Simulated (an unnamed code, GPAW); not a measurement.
**ZnCl2 (model structure) sheet: optical absorption**

A sheet has no bulk dielectric constant, so the results for ZnCl2 (model structure) are given per area. The structure is a model built here, which may or may not match a known phase. The cell is first relaxed with the unnamed code.

Method: DFT, RPBE, plane-wave PAW (GPAW data sets), scalar-relativistic, RPA, optical limit, in GPAW 26.7.0.

## (1) The starting structure

The cell holds 3 atoms: 1 Zn and 2 Cl. Its edges and angles: a = 3.845 Å, b = 3.845 Å, c = 29.223 Å, α = 90.0°, β = 90.0°, γ = 90.0°. All Cd replaced by Zn in a single layer of CdCl2. Vacuum lies along c. The height across the vacuum is the one that the program set for its solve, not the one typed.

## (2) Relaxation

Spectra hang on bond lengths, so the cell is first brought to its minimum.

This step: DFT, RPBE, plane-wave PAW, default files, scalar-relativistic, relaxation (unnamed code).

The input, input.yaml:

```yaml
crystal:
  lattice:
    - [3.84510414, 0.0, 0.0]
    - [0.0, 3.84510414, 0.0]
    - [0.0, 0.0, 18.87485745]
  atoms:
    - { symbol: Zn, position: [0.0, 0.0, 0.5] }
    - { symbol: Cl, position: [0.5, 0.0, 0.42817726] }
    - { symbol: Cl, position: [0.0, 0.5, 0.57182274] }
  periodic: [true, true, false]
kpoints:
  mp_grid: { grid: [6, 6, 1] }
scf:
  occupations: { method: fermi_dirac, width: 0.05 }
hamiltonian:
  xc: rpbe
output:
  forces: true
  stress: true
relax:
  f_tol: 0.02
  max_steps: 50
  cell: {}
```

Command:

```sh
$ dft run input.yaml --threads 1 --pin off --max-ram 4096MiB --backend cpu --events-out ev --progress --plain --runs-dir out
```

Numbers of over 12 decimals in the logs are rounded to 6 here.

What it wrote:

```text
Warning: crystal.periodic: the lattice vector that does not repeat stood 0.000° off the slab's normal, 18.875 Å along it as the deck builds it. The run solves the slab on a vector along the normal, 29.223 Å long, with every atom where it was (on the deck's vector they left 16.16 Å outside them, and the widest stretch free of ions among them is 1.36 Å). A fractional position that the run reports is one of the run's ce [...]
crystal.periodic: the lattice vector that does not repeat stood 0.000° off the slab's normal, 18.875 Å along it as the deck builds it. The run solves the slab on a vector along the normal, 29.223 Å long, with every atom where it was (on the deck's vector they left 16.16 Å outside them, and the widest stretch free of ions among them is 1.36 Å). A fractional position that the run reports is one of the run's cell, which [...]
Engine: dft, aarch64-unknown-linux-gnu
Pseudopotentials: kind: paw
Pseudopotential: Zn, paw, valence charge 12, recommended cutoff 420 eV (normal), Zn.paw
Pseudopotential: Cl, paw, valence charge 7, recommended cutoff 420 eV (normal), Cl.paw
Functional definition: RPBE
  parameter kappa = 0.804
  parameter beta = 0.066725
  exchange = rpbe_x(kappa = kappa, mu = beta*pi^2/3)
  correlation = pbe_c(beta = beta)
Crystal: 3 atoms, lattice volume = 432.051 Å³
Basis set: ecut = 420 eV, 8497 PW (Γ), exchange–correlation on 54×54×400 points (8 copies of the dense FFT grid, shifted against one another)
Bands: 17, of which v1, the nominal top of the filled ones, is band 13 counted from 1 (12 counted from 0)
Symmetry: 8 space group operations
Space group: P-4m2 (ITA 115), of the structure as read, at distance tolerance 7.6e-5 Å
k-points: 10 of 36
Non-local potential: Zn, projectors of the file, l = 0: 2, l = 1: 2, l = 2: 3, l = 3: 1
Non-local potential: Cl, projectors of the file, l = 0: 2, l = 1: 2, l = 2: 2
PAW form: soft (Blöchl's): semilocal exchange-correlation on the pseudo side does not see the compensation charge
PAW frozen core: Zn, regenerated for the run's functional, and the local potential with it (the file was generated under x = pbe(κ = 0.804, μ = 0.219515), c = pbe(β = 0.066725))
PAW frozen core: Cl, regenerated for the run's functional, and the local potential with it (the file was generated under x = pbe(κ = 0.804, μ = 0.219515), c = pbe(β = 0.066725))
PAW one-centre angular grid: Zn, 590 points (default); XC on 64 Gauss nodes
PAW one-centre angular grid: Cl, 110 points (default); XC on 64 Gauss nodes
Initial density: superposition of atomic densities (neutral atoms: chi_scale 0, normalization atom), corrected by the library's trained network
Initial wavefunctions: pseudopotential atomic-orbital guess
Functional: x = rpbe, c = pbe(β = 0.066725)
SCF iter   1: F=—  HF=-5494.528785 eV  |F-HF|=—  |Δ(HF+E_count)|=         —  Δρ=1.44e-3  dr2=7.68e-3  ethr=1.77e-3  ⟨swp⟩=10.5  Hψ=1346  notcnv=0
preconditioner: auto → Resta (q_TF=auto, 1.708 Å⁻¹)  ε∞=1.6  [insulator: Δε(μ)=4.153 eV  Ē_g=11.889 eV  σ=0.050 eV  W_gap=1.00  n_scr=34 (ndim 8)  ℏωp=9.1 eV  f_vac=0.792  D(μ)=0.00/eV (n_scr^D=0)  ε∞_Penn≈1.6  vacuum switching on, ρ_ref=1.0e-2 e/Å³]
SCF iter   2: F=—  HF=-5494.528997 eV  |F-HF|=—  |Δ(HF+E_count)|=   2.12e-4  Δρ=5.08e-4  dr2=7.14e-4  ethr=2.96e-5  ⟨swp⟩=2.7  Hψ=453  notcnv=0
SCF iter   3: F=—  HF=-5494.529223 eV  |F-HF|=—  |Δ(HF+E_count)|=   2.26e-4  Δρ=3.02e-4  dr2=2.28e-4  ethr=2.75e-6  ⟨swp⟩=2.7  Hψ=400  notcnv=0
SCF iter   4: F=—  HF=-5494.529406 eV  |F-HF|=—  |Δ(HF+E_count)|=   1.82e-4  Δρ=9.62e-5  dr2=6.36e-5  ethr=8.77e-7  ⟨swp⟩=2.1  Hψ=316  notcnv=0
SCF iter   5: F=—  HF=-5494.529304 eV  |F-HF|=—  |Δ(HF+E_count)|=   1.01e-4  Δρ=2.21e-5  dr2=2.88e-6  ethr=2.44e-7  ⟨swp⟩=2.0  Hψ=280  notcnv=0
SCF iter   6: F=—  HF=-5494.529307 eV  |F-HF|=—  |Δ(HF+E_count)|=   2.60e-6  Δρ=8.17e-6  dr2=1.56e-7  ethr=1.11e-8  ⟨swp⟩=2.5  Hψ=347  notcnv=0
SCF iter   7: F=-5494.529307 eV  HF=-5494.529307 eV  |F-HF|=4.45e-9  |Δ(HF+E_count)|=   2.95e-7  Δρ=1.15e-6  dr2=1.11e-8  ethr=3.85e-10  ⟨swp⟩=5.4  Hψ=728  notcnv=0
SCF 1 converged in 7 iterations: F = -5494.529307 eV  dr2 = 1.11e-8
  greatest PAW one-centre occupation: 0.987 electrons in one spin orbital (limit 2), on the Zn atom at site 0 (counted from 0), in its partial waves of l = 2
relax step   1: F+E_penalty+E_count = -5494.52930718 eV  Δ(F+E_penalty+E_count) = +0.000e0 eV  max|allowed force component| = 1.047e-1 eV/Å  Δτ_max = 0.0000 Å  P = -0.400 N/m  Ω = 432.051 Å³  fix = [c, alpha, beta]  reactions: c -0.000 N/m  (7 SCF iters, dr2 threshold 1.00e-7 eV, accepted)
Crystal: 3 atoms, lattice volume = 430.323 Å³
Basis set: ecut = 420 eV, 8441 PW (Γ), exchange–correlation on 54×54×400 points (8 copies of the dense FFT grid, shifted against one another)
Initial density: handed on by an earlier stage of this run
Initial wavefunctions: those handed on with the density
iter 1 solved again at ethr=5.79e-7 eV; its pass at ethr=3.10e-3 eV (dr2=1.50e-4 eV) is discarded
SCF iter   1: F=—  HF=-5494.531670 eV  |F-HF|=—  |Δ(HF+E_count)|=         —  Δρ=1.61e-4  dr2=1.47e-4  ethr=5.79e-7  ⟨swp⟩=3.4  Hψ=1202  notcnv=0
preconditioner: auto → Resta (q_TF=auto, 1.709 Å⁻¹)  ε∞=1.6  [insulator: Δε(μ)=4.160 eV  Ē_g=11.867 eV  σ=0.050 eV  W_gap=1.00  n_scr=34 (ndim 8)  ℏωp=9.1 eV  f_vac=0.793  D(μ)=0.00/eV (n_scr^D=0)  ε∞_Penn≈1.6  vacuum switching on, ρ_ref=1.0e-2 e/Å³]
SCF iter   2: F=—  HF=-5494.531683 eV  |F-HF|=—  |Δ(HF+E_count)|=   1.31e-5  Δρ=8.05e-5  dr2=1.24e-5  ethr=5.64e-7  ⟨swp⟩=2.0  Hψ=226  notcnv=0
SCF iter   3: F=—  HF=-5494.531685 eV  |F-HF|=—  |Δ(HF+E_count)|=   1.76e-6  Δρ=2.70e-5  dr2=1.74e-6  ethr=4.78e-8  ⟨swp⟩=2.6  Hψ=339  notcnv=0
SCF iter   4: F=—  HF=-5494.531686 eV  |F-HF|=—  |Δ(HF+E_count)|=   8.39e-7  Δρ=1.51e-5  dr2=5.18e-7  ethr=1.15e-9  ⟨swp⟩=6.0  Hψ=822  notcnv=0
SCF iter   5: F=-5494.531686 eV  HF=-5494.531686 eV  |F-HF|=2.65e-8  |Δ(HF+E_count)|=   9.84e-8  Δρ=2.74e-6  dr2=2.26e-8  ethr=1.15e-9  ⟨swp⟩=4.9  Hψ=622  notcnv=0
SCF 2 converged in 5 iterations: F = -5494.531686 eV  dr2 = 2.26e-8
  greatest PAW one-centre occupation: 0.986 electrons in one spin orbital (limit 2), on the Zn atom at site 0 (counted from 0), in its partial waves of l = 2
relax step   2: F+E_penalty+E_count = -5494.53168568 eV  Δ(F+E_penalty+E_count) = -2.379e-3 eV  max|allowed force component| = 3.878e-2 eV/Å  Δτ_max = 0.0078 Å  P = -0.229 N/m  Ω = 430.323 Å³  energy of the carried Pulay correction = +8.873e-5 eV  fix = [c, alpha, beta]  reactions: c -0.000 N/m  (5 SCF iters, dr2 threshold 3.00e-7 eV, accepted)
Crystal: 3 atoms, lattice volume = 427.440 Å³
Basis set: ecut = 420 eV, 8345 PW (Γ), exchange–correlation on 54×54×400 points (8 copies of the dense FFT grid, shifted against one another)
iter 1 solved again at ethr=2.47e-7 eV; its pass at ethr=3.10e-3 eV (dr2=6.42e-5 eV) is discarded
SCF iter   1: F=—  HF=-5494.532723 eV  |F-HF|=—  |Δ(HF+E_count)|=         —  Δρ=9.20e-5  dr2=5.26e-5  ethr=2.47e-7  ⟨swp⟩=4.5  Hψ=1314  notcnv=0
preconditioner: auto → Resta (q_TF=auto, 1.711 Å⁻¹)  ε∞=1.6  [insulator: Δε(μ)=4.199 eV  Ē_g=11.896 eV  σ=0.050 eV  W_gap=1.00  n_scr=34 (ndim 8)  ℏωp=9.2 eV  f_vac=0.793  D(μ)=0.00/eV (n_scr^D=0)  ε∞_Penn≈1.6  vacuum switching on, ρ_ref=1.0e-2 e/Å³]
SCF iter   2: F=—  HF=-5494.532760 eV  |F-HF|=—  |Δ(HF+E_count)|=   3.67e-5  Δρ=4.91e-5  dr2=7.06e-6  ethr=2.02e-7  ⟨swp⟩=2.0  Hψ=226  notcnv=0
SCF iter   3: F=—  HF=-5494.532764 eV  |F-HF|=—  |Δ(HF+E_count)|=   3.94e-6  Δρ=1.66e-5  dr2=1.06e-6  ethr=2.72e-8  ⟨swp⟩=2.0  Hψ=300  notcnv=0
SCF iter   4: F=—  HF=-5494.532765 eV  |F-HF|=—  |Δ(HF+E_count)|=   9.99e-7  Δρ=1.12e-5  dr2=3.46e-7  ethr=4.09e-9  ⟨swp⟩=3.0  Hψ=350  notcnv=0
SCF iter   5: F=-5494.532765 eV  HF=-5494.532765 eV  |F-HF|=5.82e-9  |Δ(HF+E_count)|=   2.22e-8  Δρ=2.13e-6  dr2=1.34e-8  ethr=3.61e-10  ⟨swp⟩=4.3  Hψ=865  notcnv=0
SCF 3 converged in 5 iterations: F = -5494.532765 eV  dr2 = 1.34e-8
relax step   3: F+E_penalty+E_count = -5494.53276475 eV  Δ(F+E_penalty+E_count) = -1.079e-3 eV  max|allowed force component| = 1.418e-2 eV/Å  Δτ_max = 0.0030 Å  P = -0.048 N/m  Ω = 427.440 Å³  energy of the carried Pulay correction = +2.376e-4 eV  fix = [c, alpha, beta]  reactions: c -0.000 N/m  (5 SCF iters, dr2 threshold 9.40e-8 eV, accepted)
Initial wavefunctions: pseudopotential atomic-orbital guess (no wavefunctions were taken with the density)
iter 1 solved again at ethr=1.06e-6 eV; its pass at ethr=3.10e-3 eV (dr2=2.75e-4 eV) is discarded
SCF iter   1: F=—  HF=-5494.532606 eV  |F-HF|=—  |Δ(HF+E_count)|=         —  Δρ=6.52e-6  dr2=5.30e-8  ethr=1.06e-6  ⟨swp⟩=3.9  Hψ=1950  notcnv=0
eigensolver tolerance schedule: the retry pair's looser diagonalisation over-reported the residual by 5181.67 of it (diagonalisation noise at an unbounded share of the residual, at the tolerance the schedule requests for it); recorded, not acted on — ethr = c·dr2/N_el stays at c = 1.0e-1
preconditioner: auto → Resta (q_TF=auto, 1.711 Å⁻¹)  ε∞=1.6  [insulator: Δε(μ)=4.200 eV  Ē_g=11.892 eV  σ=0.050 eV  W_gap=1.00  n_scr=34 (ndim 8)  ℏωp=9.2 eV  f_vac=0.793  D(μ)=0.00/eV (n_scr^D=0)  ε∞_Penn≈1.6  vacuum switching on, ρ_ref=1.0e-2 e/Å³]
SCF iter   2: F=—  HF=-5494.532509 eV  |F-HF|=—  |Δ(HF+E_count)|=   9.71e-5  Δρ=1.05e-5  dr2=2.42e-7  ethr=2.04e-10  ⟨swp⟩=4.2  Hψ=534  notcnv=0
SCF iter   3: F=—  HF=-5494.532509 eV  |F-HF|=—  |Δ(HF+E_count)|=   1.80e-8  Δρ=1.62e-6  dr2=9.23e-9  ethr=2.04e-10  ⟨swp⟩=2.0  Hψ=280  notcnv=0
SCF iter   4: F=—  HF=-5494.532509 eV  |F-HF|=—  |Δ(HF+E_count)|=  7.11e-10  Δρ=3.72e-7  dr2=3.62e-10  ethr=3.55e-11  ⟨swp⟩=2.1  Hψ=297  notcnv=0
SCF iter   5: F=—  HF=-5494.532509 eV  |F-HF|=—  |Δ(HF+E_count)|=  5.68e-10  Δρ=1.14e-7  dr2=5.16e-11  ethr=1.39e-12  ⟨swp⟩=2.7  Hψ=330  notcnv=0
SCF iter   6: F=-5494.532509 eV  HF=-5494.532509 eV  |F-HF|=3.64e-12  |Δ(HF+E_count)|=  1.18e-10  Δρ=3.99e-8  dr2=7.19e-12  ethr=1.00e-12  ⟨swp⟩=7.2  Hψ=984  notcnv=0
SCF 4 converged in 6 iterations: F = -5494.532509 eV  dr2 = 7.19e-12
relax step   4: F+E_penalty+E_count = -5494.53250852 eV  Δ(F+E_penalty+E_count) = +2.562e-4 eV  max|allowed force component| = 1.420e-2 eV/Å  Δτ_max = 0.0000 Å  P = -0.048 N/m  Ω = 427.440 Å³  fix = [c, alpha, beta]  reactions: c -0.000 N/m  stress off target by 4.78e-2 N/m on what of the cell is left free  SCF on the basis re-selected at this cell (its energy is not comparable with the rows above)  (6 SCF iters)
basis re-selected at this cell: Δ(F+E_penalty+E_count) = +2.562e-4 eV, ΔP = +0.000 N/m vs the last step (what re-selecting the basis moved, of the pressure what is left beyond the Pulay correction that the steps carried, after the strain that the cell walked since its last selection, with what the two solves' SCF thresholds leave and, on support functions, any second-order correction that the steps lacked; it is no m [...]
SCF converged after 6 iterations
Free energy (F): -5494.532509 eV
Harris-Foulkes:  -5494.532509 eV  (|F-HF|=3.64e-12)
Internal energy: -5494.532509 eV  (E = F + TS)
E sigma→0 (E₀):  -5494.532509 eV
Fermi energy:    -5.668924 eV
--- Per-component energies (eV) ---
  E_band       = -318.667598
  E_kinetic    = 450.565624
  E_local      = -27884.791015  (includes V_loc(G=0)·N_el)
  E_nonlocal   = 673.982054
  E_hartree    = 13565.253253
  E_xc         = -350.379915
  E_vxc        = -292.646858  (∫ρ·V_xc dr)
  E_paw        = -3162.409248  (= ΣΔE_a)
  E_vpaw       = -396.283709  (= ΣTr[D̂ρ^β])
  E_aug_tail   = -0.000186  (compensation charges beyond the density's cutoff)
  E_ewald      = 11213.404771
  E_core_change = -0.157848  (= ΣΔE_core)
  E_smearing   = -0.000000  (= −TS)
  E_closure    = 0.000000  (closes the sum)
  Σ components = -5494.532509   (vs F -5494.532509, Δ=0.00e0)
--- Forces (eV/Å), atoms counted from 1 ---
  atom   1  Zn    -0.00000000     0.00000000     0.00000000
  atom   2  Cl     0.00000000    -0.00000000    -0.01420117
  atom   3  Cl     0.00000000    -0.00000000     0.01420117
  max |Σ_I F_I| component: 2.72e-17 eV/Å
--- 2D stress c σ (N/m, compression-positive) ---
       -0.047789      -0.000000      -0.000000
       -0.000000      -0.047789      -0.000000
       -0.000000      -0.000000      -0.000000
  P = ½ c Tr σ = -0.0478 N/m
--- Relaxed structure (3 steps of the walk, 3 accepted, 1 SCFs on fresh bases) ---
  F+E_penalty+E_count = -5494.53250852 eV   max|allowed force component| = 1.420e-2 eV/Å   (the final SCF, on the basis selected at the relaxed cell)
  cell:  # Å, volume = 427.4403 Å³
    - [3.824534, 0, 0]
    - [0, 3.824534, 0]
    - [0, 0, 29.222576]
  atoms:
    - { symbol: Zn, position: [0, 0, 0.322950] }
    - { symbol: Cl, position: [0.5, 0, 0.276930] }
    - { symbol: Cl, position: [0, 0.5, 0.368970] }
```

Elapsed: 23 s, on 1 thread of Arm Neoverse V1, shared host; peak memory 0.47 GiB.

With the open boundary the program solves in a cell lengthened to 29.2 Å along the normal; volumes below are of that cell.

The steps of the relaxation:

| step | energy less that of the first step (eV) | largest force component (eV/Å) | volume (Å³) |
| --- | --- | --- | --- |
| 1 | 0.0000 | 0.1047 | 432.05 |
| 2 | -0.0024 | 0.0388 | 430.32 |
| 3 | -0.0035 | 0.0142 | 427.44 |
| 4* | -0.0032 | 0.0142 | 427.44 |

Relaxation steps marked * repeat the geometry before them on a plane-wave basis chosen anew for their cell, so energy and pressure can jump there.

Forces are held to the 8 operations that the run works with; a distortion that breaks them can't arise in this run.

| cell as run | before | after | change |
| --- | --- | --- | --- |
| a (Å) | 3.845 | 3.825 | -0.5 % |
| b (Å) | 3.845 | 3.825 | -0.5 % |

The atoms that moved most (Å, along periodic axes as changes of fractional coordinates times the final cell, across vacuum about the mean position):

| atom | dx | dy | dz | length |
| --- | --- | --- | --- | --- |
| Cl3 | 0.000 | 0.000 | -0.011 | 0.011 |
| Cl2 | 0.000 | 0.000 | 0.011 | 0.011 |

Final coordinates:

```xyz
3
Lattice="3.8245 0.0000 0.0000 0.0000 3.8245 0.0000 0.0000 0.0000 29.2226" Properties=species:S:1:pos:R:3
Zn    0.0000    0.0000    9.4374
Cl    1.9123    0.0000    8.0926
Cl    0.0000    1.9123   10.7823
```

The relaxation ends with a largest force component of 0.014 eV/Å.

(Part 1 of 2 ends here.)

[Machine, clock and banner lines and Python warnings are left out of the logs.]

[Logs are printed without paths, hosts, clocks, repeated set-up lines and the standing remarks that a program may print on its own settings, such as how far it seeks lower states.]

[Hosts, paths, dates, database ids (printed as entryN), source tags and the programs' standing remarks are cut or masked in the printed files.]
